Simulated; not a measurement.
# RbCl (Fm-3m): from the cell to its phonons, part 3 of 3

Task: relax RbCl (Fm-3m), then find its harmonic phonons.

DFT PBE, scalar-relativistic, plane waves, PAW.

So far. Step 3 (Relaxing to small forces for the phonons): The forces vanish by symmetry and the pressure is 0.005 GPa, within the tolerances set. The cell now holds 37.57 Å³/atom. Step 4 (Linear response at the zone centre): Before it was imposed, the acoustic sum rule was missed by 4.0e-4 eV/Å² and the charge sum rule by 2.4e-5 e. Small misses are needed for a sound result but don't prove that mesh and cutoff are converged. The relaxed cell has a = 6.698 Å (conventional setting).

The database entry behind the starting cell differs from later determinations by our own check (about 0.5 % short), so it need not match the best structure at ambient conditions.

## Step 5: Response at finite wavevector (continued)

Tetrahedra on a 16×16×16 mesh, mean over bins of 2 cm-1. Interpolated from a 4×4×4 q mesh. Phonon density of states against wavenumber; read off at these points:

```
wavenumber (cm⁻¹)  phonon density of states (1/cm⁻¹/cell)
              1.0                                  1.0e-5
              5.0                                  1.5e-4
              9.0                                  5.2e-4
             13.0                                 0.00176
             19.0                                 0.00441
             23.0                                 0.00702
             27.0                                  0.0103
             31.0                                  0.0151
             35.0                                  0.0216
             39.0                                  0.0309
             45.0                                  0.0546
             49.0                                  0.0622
             53.0                                  0.0750
             57.0                                   0.124
             61.0                                   0.091
             65.0                                  0.0197
             71.0                                  0.0396
             75.0                                  0.0568
             77.0                                  0.0857
             79.0                                  0.0568
             83.0                                  0.0262
             87.0                                  0.0134
             91.0                                 0.00536
             97.0                                   0.125
            101.0                                   0.150
            103.0                                   0.179
            105.0                                   0.169
            109.0                                  0.0694
            113.0                                 0.00973
            117.0                                  0.0415
            123.0                                  0.0322
            127.0                                  0.0306
            131.0                                  0.0293
            135.0                                   0.027
            139.0                                  0.0180
            143.0                                  0.0142
            149.0                                  0.0102
            153.0                                 0.00789
            157.0                                  0.0052
            161.0                                  1.6e-4
```

Phonopy on the run's constants, 15x15x15 mesh, Gaussian sigma 2.0 cm-1. Interpolated from a 4×4×4 q mesh. Partial phonon density of states against wavenumber; read off at these points; values in 1/cm⁻¹/cell:

```
wavenumber (cm⁻¹)       Cl       Rb
             -5.0   2.7e-6   2.7e-6
              0.0   5.0e-5   1.2e-4
              5.0   1.9e-5   3.8e-5
             10.0   4.4e-4  0.00107
             15.0   6.4e-4   0.0016
             20.0  0.00158  0.00411
             25.0  0.00220  0.00598
             30.0  0.00366   0.0106
             35.0  0.00538   0.0168
             40.0  0.00809   0.0282
             45.0   0.0108   0.0432
             50.0   0.0102   0.0526
             55.0  0.00968   0.0795
             58.7  0.00718    0.100
             60.0  0.00655   0.0924
             65.0  0.00332   0.0283
             70.0  0.00368   0.0296
             75.0  0.00598   0.0524
             77.3  0.00648   0.0597
             80.0  0.00506   0.0460
             85.0  0.00224   0.0185
             90.0  0.00170  0.00707
             95.0   0.0534  0.00493
            100.0    0.119   0.0212
            102.9    0.130   0.0299
            105.0    0.119   0.0282
            110.0   0.0452  0.00851
            115.0   0.0300  0.00236
            120.0   0.0332  0.00136
            125.0   0.0298  0.00122
            130.0   0.0274  0.00169
            135.0   0.0235  0.00242
            140.0   0.0151  0.00278
            145.0   0.0103  0.00260
            150.0  0.00732  0.00226
            155.0  0.00487  0.00174
            160.0  0.00172   6.7e-4
            165.0   3.7e-5   1.3e-5
            170.0        0        0
```

Second derivatives of the energy by pair, one row for each kind of neighbour of each atom listed. Each entry sums the pair over the periodic images of the supercell that the q mesh stands for, and in a polar crystal it holds the long-range dipole part too. Force constants by pair, by row:

```
atom  neighbour  distance (Å)  third of the trace (eV/Å²)  along the pair's line (eV/Å²)
 Rb1     itself             0                       1.534                              –
 Rb1         Cl         3.349                     -0.2236                         -0.396
 Rb1         Rb         4.736                     -0.0111                        -0.2023
 Rb1         Cl         5.801                     2.00e-4                         0.0775
 Rb1         Rb         6.698                     -0.0234                        -0.0913
 Rb1         Cl         7.489                       0.008                         0.0506
 Cl2     itself             0                       1.476                              –
 Cl2         Rb         3.349                     -0.2236                         -0.396
 Cl2         Cl         4.736                     -0.0053                        -0.1555
 Cl2         Rb         5.801                     2.00e-4                         0.0775
 Cl2         Cl         6.698                     -0.0261                        -0.1043
 Cl2         Rb         7.489                       0.008                         0.0506
```

Harmonic thermodynamic functions per atom, from the density of states. Interpolated from a 4×4×4 q mesh. Thermodynamic functions, by row:

```
T (K)  F_vib (meV/atom)  S (J/mol-atom/K)  C_V (J/mol-atom/K)
    0             15.78                 0                   0
   50             13.92             10.31               15.54
  100              4.94             23.54               21.82
  200            -28.61             39.61               24.09
  300             -75.1             49.48               24.56
  400            -130.2             56.57               24.72
  500            -191.8              62.1                24.8
  600            -258.6             66.62               24.84
  700            -329.7             70.46               24.87
  800            -404.5             73.78               24.89
  900            -482.5             76.71                24.9
 1000            -563.4             79.33               24.91
```

Harmonic mean-square displacement, third of the trace. Interpolated from a 4×4×4 q mesh. Mean square displacements, by row:

```
T (K)  Rb1 U_eq (Å²)  Cl2 U_eq (Å²)
    0        0.00341        0.00513
  100        0.01019        0.01095
  300        0.02934        0.02995
  600        0.05845        0.05933
```

Symmetry leaves 8 wavevectors to solve. The lowest mode among them, the acoustic zeros apart, lies at q = (0, 0.25, 0.25) and is real, 30.6 cm⁻¹.

## Step 6: Outcome

```json
{
  "space group after relaxation (within 0.01 Å)": "Fm-3m",
  "volume per atom": "37.6 Å³",
  "gap on the k-mesh": "4.84 eV",
  "highest optical mode at the zone centre (no LO-TO term)": "102 cm⁻¹",
  "top of the zone-centre spectrum with the field": "161 cm⁻¹",
  "lowest optical zone-centre mode": "102 cm⁻¹",
  "mean high-frequency dielectric constant": "2.28",
  "mean static dielectric constant": "5.72",
  "largest Born charge (third of the trace)": "1.17 e",
  "lowest mode on the q mesh (acoustic modes at Γ apart)": "30.6 cm⁻¹",
  "highest frequency on the path or at a solved wavevector": "161 cm⁻¹",
  "zero-point energy per atom": "15.8 meV",
  "heat capacity at 300 K": "24.6 J/(mol atoms K)",
  "vibrational entropy at 300 K": "49.5 J/(mol atoms K)",
  "Debye temperature (second moment)": "168 K",
  "imaginary modes on the 4×4×4 q mesh": "none"
}
```

In words: The structure is a minimum as far as tested: no mode is imaginary at the 8 irreducible wavevectors of the 4×4×4 mesh, and the softest away from the acoustic zeros lies at 31 cm⁻¹. Without the field, the optical modes at Γ form one degenerate level at 102 cm⁻¹. The highest mode in this list at Γ, 101.7 cm⁻¹, is mostly motion of Cl (71 % of the kinetic energy). With the macroscopic field of the longitudinal modes the top of the zone-centre spectrum lies at 161 cm⁻¹, against 102 cm⁻¹ without it. Lattice motion raises the mean dielectric constant from 2.28 to 5.718. The strongest infrared line is at 102 cm⁻¹. These are harmonic frequencies at zero temperature: anharmonic shifts, linewidths and thermal expansion are left out.

Measured cost of this study's runs, whether or not they are used above (PBE, RbCl, 2 atoms, cutoff 420 eV), all on 4 threads of Arm Neoverse V1, shared host:

| run | k-mesh | q-mesh | wall time |
| --- | --- | --- | --- |
| cell relaxation | 6×6×6 | – | 2.1 s |
| cell relaxation | 8×8×8 | – | 1.5 s |
| DFPT phonons | 8×8×8 | – | 7.1 s |
| DFPT phonons | 8×8×8 | 4×4×4 | 89 s |

[Logs are printed without paths, hosts, clocks, repeated set-up lines and the standing remarks that a program may print on its own settings, such as how far it seeks lower states.]

[Hosts, paths, dates, database ids (printed as entryN), source tags and the programs' standing remarks are cut or masked in the printed files.]
